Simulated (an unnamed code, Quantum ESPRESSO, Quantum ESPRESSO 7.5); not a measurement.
# Li(100), 5 layers: capacitance across a vacuum gap

How does the Fermi level of Li(100), 5 layers move as charge is added against a counter-electrode?

Main program and level: Quantum ESPRESSO 7.5; plane-wave DFT, PBE, GBRV ultrasoft pseudopotentials (geometry by the unnamed code with PAW datasets; geometry under PBE).

Experimental background.

For Li (polycrystalline sample, no single face), “Anisotropic work function of elemental crystals” (2019, arxiv:1902.07811) quotes earlier work: work function, loosely compared (polycrystalline sample, no single face) 2.93 eV.

## Step 1: Set-up

The cell holds 5 atoms: 5 Li. Cell: a = 3.490 Å, b = 3.490 Å, c = 21.980 Å, α = 90.0°, β = 90.0°, γ = 90.0°. It derives from Li. Vacuum lies along c.

## Step 2: Relaxation with the unnamed code

A relaxation in the unnamed code fixes the structure of this slab for the runs on it.

input.yaml

```yaml
crystal:
  lattice:
    - [3.49, 0.0, 0.0]
    - [0.0, 3.49, 0.0]
    - [0.0, 0.0, 21.98]
  atoms:
    - { symbol: Li, position: [0.0, 0.0, 0.3412192903] }
    - { symbol: Li, position: [0.5, 0.5, 0.4206096451] }
    - { symbol: Li, position: [0.0, 0.0, 0.5] }
    - { symbol: Li, position: [0.5, 0.5, 0.5793903549] }
    - { symbol: Li, position: [0.0, 0.0, 0.6587807097] }
kpoints:
  mp_grid: { grid: [8, 8, 1] }
hamiltonian:
  xc: pbe
scf:
  occupations: { method: fermi_dirac, width: 0.1 }
  convergence: { dr2_threshold: 1.0e-08 }
efield:
  axis: 3
  dipole_correction: true
  ramp_position: 0.97
  ramp_width: 0.04
relax:
  f_tol: 0.01
  constraints: [{ sites: [0, 1, 2] }]
output:
  write_potential: true
  write_density: true
  volumetric_format: npy
```

The run is started by

```bash
dft run input.yaml --threads 2 --pin off --max-ram 4096MiB --backend cpu --events-out ev --progress --plain --runs-dir out
```

Numbers of over 12 decimals in the logs are rounded to 6 here.

Output:

```text
Engine: dft, aarch64-unknown-linux-gnu
Pseudopotentials: kind: paw
Pseudopotential: Li, paw, valence charge 3, recommended cutoff 420 eV (normal), Li.paw
Functional definition: PBE
  parameter kappa = 0.804
  parameter beta = 0.066725
  exchange = pbe_x(kappa = kappa, mu = beta*pi^2/3)
  correlation = pbe_c(beta = beta)
Crystal: 5 atoms, lattice volume = 267.719 Å³
Basis set: ecut = 420 eV, 5149 PW (Γ), exchange–correlation on 48×48×300 points (8 copies of the dense FFT grid, shifted against one another)
Bands: 13, of which v1, the nominal top of the filled ones, is band 8 counted from 1 (7 counted from 0)
Symmetry: 8 space group operations
k-points: 15 of 64
Non-local potential: Li, projectors of the file, l = 0: 3, l = 1: 2, l = 2: 1
PAW form: soft (Blöchl's): semilocal exchange-correlation on the pseudo side does not see the compensation charge
PAW one-centre angular grid: Li, 110 points (default); XC on 64 Gauss nodes
Initial density: superposition of atomic densities (neutral atoms: chi_scale 0, normalization atom), corrected by the library's trained network
Initial wavefunctions: pseudopotential atomic-orbital guess
Functional: x = pbe(κ = 0.804, μ = 0.219515), c = pbe(β = 0.066725)
SCF iter   1: F=—  HF=-1022.766074 eV  |F-HF|=—  |Δ(HF+E_count)|=         —  Δρ=6.78e-4  dr2=1.76e-2  ethr=1.77e-3  p=-0.001 e·Å  D=-5.85e-4 V/Å  ΔV_dip=0.01 eV  dr2_dipole=6.79e-5  V_vac-E_F(+/−)=2.88/2.86 eV  ⟨swp⟩=6.9  Hψ=1305  notcnv=0
efield: sawtooth ramp at fractional position 0.9700 (set: `efield.ramp_position`, or a place that a band, a saddle search or an elastic batch's reference lends), width 0.0400; the density the first Hamiltonian is built on has a dipole p = -0.001 e·Å; the dipole correction subtracts the counter field D = -5.85e-4 V/Å, which shifts the + side's vacuum level by +0.01 eV against the − side's; the planar-averaged density in the ramp window peaks in size at 5.2e-5 e/Å³
preconditioner: auto → LDOS  [metal: Δε(μ)=0.065 eV  Ē_g=3.355 eV  σ=0.100 eV  W_gap=0.16  n_scr=10 (ndim 8)  ℏωp=5.1 eV  f_vac=0.473  D(μ)=2.76/eV (n_scr^D=8)  β→1.0]
SCF iter   2: F=—  HF=-1022.763851 eV  |F-HF|=—  |Δ(HF+E_count)|=   2.22e-3  Δρ=2.13e-4  dr2=1.60e-4  ethr=1.17e-4  p=-0.000 e·Å  D=-1.11e-4 V/Å  ΔV_dip=0.00 eV  dr2_dipole=1.81e-6  V_vac-E_F(+/−)=2.97/2.96 eV  ⟨swp⟩=1.4  Hψ=325  notcnv=0
SCF iter   3: F=—  HF=-1022.764032 eV  |F-HF|=—  |Δ(HF+E_count)|=   1.81e-4  Δρ=4.75e-5  dr2=2.54e-5  ethr=1.06e-6  p=-0.000 e·Å  D=-3.95e-5 V/Å  ΔV_dip=0.00 eV  dr2_dipole=5.30e-8  V_vac-E_F(+/−)=2.97/2.97 eV  ⟨swp⟩=2.0  Hψ=243  notcnv=0
SCF iter   4: F=—  HF=-1022.763968 eV  |F-HF|=—  |Δ(HF+E_count)|=   6.44e-5  Δρ=6.82e-6  dr2=2.29e-7  ethr=1.69e-7  p=-0.000 e·Å  D=-1.04e-5 V/Å  ΔV_dip=0.00 eV  dr2_dipole=6.28e-11  V_vac-E_F(+/−)=2.97/2.97 eV  ⟨swp⟩=1.7  Hψ=217  notcnv=0
SCF iter   5: F=—  HF=-1022.763972 eV  |F-HF|=—  |Δ(HF+E_count)|=   4.30e-6  Δρ=1.34e-6  dr2=1.70e-8  ethr=1.52e-9  p=-0.000 e·Å  D=-2.28e-6 V/Å  ΔV_dip=0.00 eV  dr2_dipole=1.15e-11  V_vac-E_F(+/−)=2.97/2.97 eV  ⟨swp⟩=2.1  Hψ=249  notcnv=0
SCF iter   6: F=-1022.763972 eV  HF=-1022.763972 eV  |F-HF|=1.61e-9  |Δ(HF+E_count)|=   1.38e-8  Δρ=3.91e-7  dr2=2.13e-9  ethr=6.67e-11  p=0.000 e·Å  D=1.62e-6 V/Å  ΔV_dip=-0.00 eV  dr2_dipole=9.12e-12  V_vac-E_F(+/−)=2.97/2.97 eV  ⟨swp⟩=7.1  Hψ=868  notcnv=0
SCF 1 converged in 6 iterations: F = -1022.763972 eV  dr2 = 2.13e-9
  greatest PAW one-centre occupation: 1.000 electrons in one spin orbital (limit 2), on the Li atom at site 4 (counted from 0), in its partial waves of l = 0
relax step   1: F+E_penalty+E_count = -1022.76397221 eV  Δ(F+E_penalty+E_count) = +0.000e0 eV  max|allowed force component| = 6.893e-2 eV/Å  Δτ_max = 0.0000 Å  (6 SCF iters, accepted)
Initial density: handed on by an earlier stage of this run
Initial wavefunctions: those handed on with the density
iter 1 solved again at ethr=2.45e-4 eV; its pass at ethr=3.10e-3 eV (dr2=3.67e-2 eV) is discarded
SCF iter   1: F=—  HF=-1022.768867 eV  |F-HF|=—  |Δ(HF+E_count)|=         —  Δρ=7.19e-4  dr2=3.18e-2  ethr=2.45e-4  p=0.000 e·Å  D=1.62e-6 V/Å  ΔV_dip=-0.00 eV  dr2_dipole=7.88e-3  V_vac-E_F(+/−)=2.97/2.97 eV  ⟨swp⟩=1.0  Hψ=880  notcnv=0
efield: sawtooth ramp at fractional position 0.9700 (set: `efield.ramp_position`, or a place that a band, a saddle search or an elastic batch's reference lends), width 0.0400; the density the first Hamiltonian is built on has a dipole p = 0.000 e·Å; the dipole correction subtracts the counter field D = 1.62e-6 V/Å, which shifts the + side's vacuum level by -0.00 eV against the − side's; the planar-averaged density in the ramp window peaks in size at 2.8e-6 e/Å³
preconditioner: auto → LDOS  [metal: Δε(μ)=0.035 eV  Ē_g=3.376 eV  σ=0.100 eV  W_gap=0.09  n_scr=10 (ndim 8)  ℏωp=5.1 eV  f_vac=0.476  D(μ)=2.89/eV (n_scr^D=8)  β→1.0]
SCF iter   2: F=—  HF=-1022.766043 eV  |F-HF|=—  |Δ(HF+E_count)|=   2.82e-3  Δρ=2.40e-4  dr2=6.43e-4  ethr=2.12e-4  p=0.002 e·Å  D=1.25e-3 V/Å  ΔV_dip=-0.03 eV  dr2_dipole=2.07e-4  V_vac-E_F(+/−)=2.94/2.96 eV  ⟨swp⟩=1.3  Hψ=200  notcnv=0
SCF iter   3: F=—  HF=-1022.766174 eV  |F-HF|=—  |Δ(HF+E_count)|=   1.31e-4  Δρ=6.10e-5  dr2=6.24e-5  ethr=4.29e-6  p=0.002 e·Å  D=1.03e-3 V/Å  ΔV_dip=-0.02 eV  dr2_dipole=1.60e-6  V_vac-E_F(+/−)=2.94/2.96 eV  ⟨swp⟩=1.3  Hψ=201  notcnv=0
SCF iter   4: F=—  HF=-1022.766119 eV  |F-HF|=—  |Δ(HF+E_count)|=   5.42e-5  Δρ=1.55e-5  dr2=1.86e-6  ethr=4.16e-7  p=0.001 e·Å  D=8.15e-4 V/Å  ΔV_dip=-0.02 eV  dr2_dipole=4.29e-7  V_vac-E_F(+/−)=2.95/2.96 eV  ⟨swp⟩=1.1  Hψ=196  notcnv=0
SCF iter   5: F=—  HF=-1022.766124 eV  |F-HF|=—  |Δ(HF+E_count)|=   5.11e-6  Δρ=3.00e-6  dr2=1.18e-7  ethr=1.24e-8  p=0.001 e·Å  D=6.17e-4 V/Å  ΔV_dip=-0.01 eV  dr2_dipole=1.85e-8  V_vac-E_F(+/−)=2.95/2.96 eV  ⟨swp⟩=1.9  Hψ=228  notcnv=0
SCF iter   6: F=—  HF=-1022.766124 eV  |F-HF|=—  |Δ(HF+E_count)|=   5.89e-8  Δρ=8.64e-7  dr2=1.13e-8  ethr=6.67e-11  p=0.001 e·Å  D=5.47e-4 V/Å  ΔV_dip=-0.01 eV  dr2_dipole=3.97e-11  V_vac-E_F(+/−)=2.95/2.96 eV  ⟨swp⟩=7.5  Hψ=893  notcnv=0
SCF iter   7: F=-1022.766124 eV  HF=-1022.766124 eV  |F-HF|=2.98e-10  |Δ(HF+E_count)|=   2.18e-9  Δρ=1.85e-7  dr2=3.33e-10  ethr=6.67e-11  p=0.001 e·Å  D=5.28e-4 V/Å  ΔV_dip=-0.01 eV  dr2_dipole=5.03e-12  V_vac-E_F(+/−)=2.95/2.96 eV  ⟨swp⟩=6.5  Hψ=814  notcnv=0
SCF 2 converged in 7 iterations: F = -1022.766124 eV  dr2 = 3.33e-10
  greatest PAW one-centre occupation: 1.000 electrons in one spin orbital (limit 2), on the Li atom at site 0 (counted from 0), in its partial waves of l = 0
relax step   2: F+E_penalty+E_count = -1022.76612447 eV  Δ(F+E_penalty+E_count) = -2.152e-3 eV  max|allowed force component| = 1.033e-2 eV/Å  Δτ_max = 0.0696 Å  (7 SCF iters, accepted)
SCF iter   1: F=—  HF=-1022.766326 eV  |F-HF|=—  |Δ(HF+E_count)|=         —  Δρ=1.20e-4  dr2=5.55e-4  ethr=9.54e-5  p=0.001 e·Å  D=5.28e-4 V/Å  ΔV_dip=-0.01 eV  dr2_dipole=5.87e-5  V_vac-E_F(+/−)=2.95/2.97 eV  ⟨swp⟩=2.1  Hψ=521  notcnv=0
efield: sawtooth ramp at fractional position 0.9700 (set: `efield.ramp_position`, or a place that a band, a saddle search or an elastic batch's reference lends), width 0.0400; the density the first Hamiltonian is built on has a dipole p = 0.001 e·Å; the dipole correction subtracts the counter field D = 5.28e-4 V/Å, which shifts the + side's vacuum level by -0.01 eV against the − side's; the planar-averaged density in the ramp window peaks in size at 2.8e-6 e/Å³
preconditioner: auto → LDOS  [metal: Δε(μ)=0.057 eV  Ē_g=3.369 eV  σ=0.100 eV  W_gap=0.14  n_scr=10 (ndim 8)  ℏωp=5.1 eV  f_vac=0.476  D(μ)=2.86/eV (n_scr^D=8)  β→1.0]
SCF iter   2: F=—  HF=-1022.766268 eV  |F-HF|=—  |Δ(HF+E_count)|=   5.79e-5  Δρ=3.97e-5  dr2=7.93e-6  ethr=3.70e-6  p=0.001 e·Å  D=6.97e-4 V/Å  ΔV_dip=-0.02 eV  dr2_dipole=6.18e-7  V_vac-E_F(+/−)=2.95/2.96 eV  ⟨swp⟩=1.0  Hψ=315  notcnv=0
SCF iter   3: F=—  HF=-1022.766219 eV  |F-HF|=—  |Δ(HF+E_count)|=   4.94e-5  Δρ=1.14e-5  dr2=1.53e-6  ethr=5.29e-8  p=0.001 e·Å  D=6.09e-4 V/Å  ΔV_dip=-0.01 eV  dr2_dipole=4.89e-9  V_vac-E_F(+/−)=2.95/2.96 eV  ⟨swp⟩=1.9  Hψ=243  notcnv=0
SCF iter   4: F=—  HF=-1022.766219 eV  |F-HF|=—  |Δ(HF+E_count)|=   3.12e-7  Δρ=2.80e-6  dr2=6.44e-8  ethr=1.02e-8  p=0.001 e·Å  D=5.56e-4 V/Å  ΔV_dip=-0.01 eV  dr2_dipole=1.34e-9  V_vac-E_F(+/−)=2.95/2.96 eV  ⟨swp⟩=1.5  Hψ=205  notcnv=0
SCF iter   5: F=-1022.766219 eV  HF=-1022.766219 eV  |F-HF|=8.59e-11  |Δ(HF+E_count)|=   2.68e-8  Δρ=5.61e-7  dr2=4.89e-9  ethr=6.67e-11  p=0.001 e·Å  D=5.24e-4 V/Å  ΔV_dip=-0.01 eV  dr2_dipole=7.86e-10  V_vac-E_F(+/−)=2.95/2.96 eV  ⟨swp⟩=6.8  Hψ=862  notcnv=0
SCF 3 converged in 5 iterations: F = -1022.766219 eV  dr2 = 4.89e-9
relax step   3: F+E_penalty+E_count = -1022.76621893 eV  Δ(F+E_penalty+E_count) = -9.445e-5 eV  max|allowed force component| = 4.991e-3 eV/Å  Δτ_max = 0.0146 Å  (5 SCF iters, accepted)
SCF iter   1: F=—  HF=-1022.766346 eV  |F-HF|=—  |Δ(HF+E_count)|=         —  Δρ=1.07e-4  dr2=4.30e-4  ethr=2.94e-5  p=0.001 e·Å  D=5.24e-4 V/Å  ΔV_dip=-0.01 eV  dr2_dipole=4.09e-5  V_vac-E_F(+/−)=2.95/2.96 eV  ⟨swp⟩=2.0  Hψ=529  notcnv=0
efield: sawtooth ramp at fractional position 0.9700 (set: `efield.ramp_position`, or a place that a band, a saddle search or an elastic batch's reference lends), width 0.0400; the density the first Hamiltonian is built on has a dipole p = 0.001 e·Å; the dipole correction subtracts the counter field D = 5.24e-4 V/Å, which shifts the + side's vacuum level by -0.01 eV against the − side's; the planar-averaged density in the ramp window peaks in size at 2.7e-6 e/Å³
preconditioner: auto → LDOS  [metal: Δε(μ)=0.060 eV  Ē_g=3.371 eV  σ=0.100 eV  W_gap=0.15  n_scr=10 (ndim 8)  ℏωp=5.1 eV  f_vac=0.478  D(μ)=2.87/eV (n_scr^D=8)  β→1.0]
SCF iter   2: F=—  HF=-1022.766295 eV  |F-HF|=—  |Δ(HF+E_count)|=   5.02e-5  Δρ=3.64e-5  dr2=6.40e-6  ethr=2.86e-6  p=0.001 e·Å  D=6.62e-4 V/Å  ΔV_dip=-0.01 eV  dr2_dipole=4.65e-7  V_vac-E_F(+/−)=2.95/2.96 eV  ⟨swp⟩=1.0  Hψ=315  notcnv=0
SCF iter   3: F=—  HF=-1022.766246 eV  |F-HF|=—  |Δ(HF+E_count)|=   4.91e-5  Δρ=1.04e-5  dr2=1.31e-6  ethr=4.27e-8  p=0.001 e·Å  D=5.81e-4 V/Å  ΔV_dip=-0.01 eV  dr2_dipole=2.98e-9  V_vac-E_F(+/−)=2.95/2.96 eV  ⟨swp⟩=1.9  Hψ=242  notcnv=0
SCF iter   4: F=—  HF=-1022.766246 eV  |F-HF|=—  |Δ(HF+E_count)|=   2.32e-7  Δρ=2.54e-6  dr2=5.27e-8  ethr=8.73e-9  p=0.001 e·Å  D=5.33e-4 V/Å  ΔV_dip=-0.01 eV  dr2_dipole=9.32e-10  V_vac-E_F(+/−)=2.95/2.96 eV  ⟨swp⟩=1.5  Hψ=204  notcnv=0
SCF iter   5: F=-1022.766246 eV  HF=-1022.766246 eV  |F-HF|=5.33e-10  |Δ(HF+E_count)|=   2.22e-8  Δρ=4.99e-7  dr2=4.06e-9  ethr=6.67e-11  p=0.001 e·Å  D=5.04e-4 V/Å  ΔV_dip=-0.01 eV  dr2_dipole=6.24e-10  V_vac-E_F(+/−)=2.95/2.96 eV  ⟨swp⟩=6.8  Hψ=862  notcnv=0
SCF 4 converged in 5 iterations: F = -1022.766246 eV  dr2 = 4.06e-9
relax step   4: F+E_penalty+E_count = -1022.76624646 eV  Δ(F+E_penalty+E_count) = -2.754e-5 eV  max|allowed force component| = 4.692e-5 eV/Å  Δτ_max = 0.0131 Å  (5 SCF iters, accepted)
NSCF: frozen V_eff on 15 k-points
the band table was solved once a step of the walk had ended and its energy, with any forces and stress, was formed, with the checks that follow a solve (1501 applications of the Hamiltonian). They found nothing against the state; the energy, forces and stress were not computed again (output.eigenvalues in the input reference)
WARN: The output density's exchange-correlation potential varies sharply where the density is thin. Do not read a vacuum level from v_tot or v_xc, or from such a field of the output density. On a cell that repeats whose density bears no net charge and no dipole along the vacuum's axis use v_es (v_loc + v_h of the components); under efield.dipole_correction with no amplitude use v_es + v_field, which holds any externa [...]
SCF converged after 5 iterations
Free energy (F): -1022.766246 eV
Harris-Foulkes:  -1022.766246 eV  (|F-HF|=5.33e-10)
Internal energy: -1022.674615 eV  (E = F + TS)
E sigma→0 (E₀):  -1022.720431 eV
Entropy (-TS):   -0.091632 eV (-18.326 meV/atom)
Fermi energy:    -1.310984 eV
Dipole field:    D = 0.000475 V/Å  (p = 0.000702 e·Å, saw-weighted, corrected)
Work function:   Φ+ = 2.9510 eV   Φ− = 2.9614 eV
Levels:          The Fermi level and band energies are counted from a zero that moves with the ramp; work functions are not
--- Per-component energies (eV) ---
  E_band       = -495.019596
  E_kinetic    = 104.047625
  E_local      = -2955.082874  (includes V_loc(G=0)·N_el)
  E_nonlocal   = -166.428331
  E_hartree    = 1324.286609
  E_xc         = -48.972002
  E_vxc        = -62.994875  (∫ρ·V_xc dr)
  E_paw        = -104.974423  (= ΣΔE_a)
  E_vpaw       = -63.135695  (= ΣTr[D̂ρ^β])
  E_aug_tail   = 0.000053  (compensation charges beyond the density's cutoff)
  E_efield     = 0.000000  (sawtooth field / dipole correction)
  E_vefield    = -0.001370  (∫n·V_field dr)
  E_ewald      = 824.448728
  E_smearing   = -0.091632  (= −TS)
  E_closure    = -0.000000  (closes the sum)
  Σ components = -1022.766246   (vs F -1022.766246, Δ=0.00e0)
--- Forces (eV/Å), atoms counted from 1 ---
  atom   1  Li    -0.00000000     0.00000000    -0.02263348
  atom   2  Li    -0.00000000     0.00000000     0.06846932
  atom   3  Li     0.00000000     0.00000000    -0.04585278
  atom   4  Li    -0.00000000     0.00000000    -0.00002549
  atom   5  Li    -0.00000000     0.00000000     0.00004692
  max |Σ_I F_I| component: 4.49e-6 eV/Å
--- Band table (eV; the first three rows and the last of 15) ---
  k-point 0: bands = [... 4 lower, -47.8879, -4.6254, -3.8587, -2.6679, -1.3770, -0.1401, 1.2588, 1.4995, ... 1 higher]
  k-point 1: bands = [... 4 lower, -47.8881, -4.4801, -3.7123, -2.5200, -1.2244, 0.0143, 1.4025, 1.6708, ... 1 higher]
  k-point 2: bands = [... 4 lower, -47.8887, -4.0426, -3.2749, -2.0890, -0.8168, 0.2570, 1.0737, 1.4698, ... 1 higher]
  k-point 14: bands = [... 4 lower, -47.8884, -0.8247, -0.8247, 0.1545, 0.1545, 1.7102, 1.7197, 1.7197, ... 1 higher]
--- Relaxed structure (4 steps of the walk, 4 accepted, 0 SCFs on fresh bases) ---
  F+E_penalty+E_count = -1022.76624646 eV   max|allowed force component| = 4.692e-5 eV/Å
  atoms:
    - { symbol: Li, position: [0.0, 0.0, 0.3412192903] }
    - { symbol: Li, position: [0.5, 0.5, 0.420610] }
    - { symbol: Li, position: [0.0, 0.0, 0.5] }
    - { symbol: Li, position: [0.5, 0.5, 0.575704] }
    - { symbol: Li, position: [0, 0.0, 0.656275] }
```

Elapsed: 7.4 s, on 2 threads of Arm Neoverse V1, shared host; peak memory 0.37 GiB; 14 s of CPU time.

Step by step:

```tsv
step	energy less that of the first step (eV)	largest force component (eV/Å)
1	0.0000	0.0689
2	-0.0022	0.0103
3	-0.0022	0.0050
4	-0.0023	0.0000
```

Forces are held to the 8 operations that the run works with; a distortion that breaks them can't arise in this run.

The atoms that moved most (Å):

```tsv
atom	dx	dy	dz	length
Li4	0.000	0.000	-0.081	0.081
Li5	0.000	0.000	-0.055	0.055
```

 Held were the atoms numbered 1, 2 and 3; the forces quoted are those on the free ones.

This step gave:

| Item | Value |
| --- | --- |
| free energy | -1022.7662 eV |
| energy at zero smearing | -1022.7204 eV |
| smearing term TS | 0.09163 eV |
| Fermi energy | -1.311 eV |
| symmetry operations | 8 |
| work function of the upper face | 2.951 eV |
| work function of the lower face | 2.961 eV |
| dipole along the normal | 7.02e-4 e·Å |

(Continued in part 2 of 5.)

[Logs are printed without paths, hosts, clocks, repeated set-up lines and the standing remarks that a program may print on its own settings, such as how far it seeks lower states.]

[Hosts, paths, dates, database ids (printed as entryN), source tags and the programs' standing remarks are cut or masked in the printed files.]

[Maps of the electrostatic potential energy from the unnamed code leave out the sawtooth potential of an applied field or a dipole correction, so their vacuum need not be flat; planar profiles and work functions include it.]
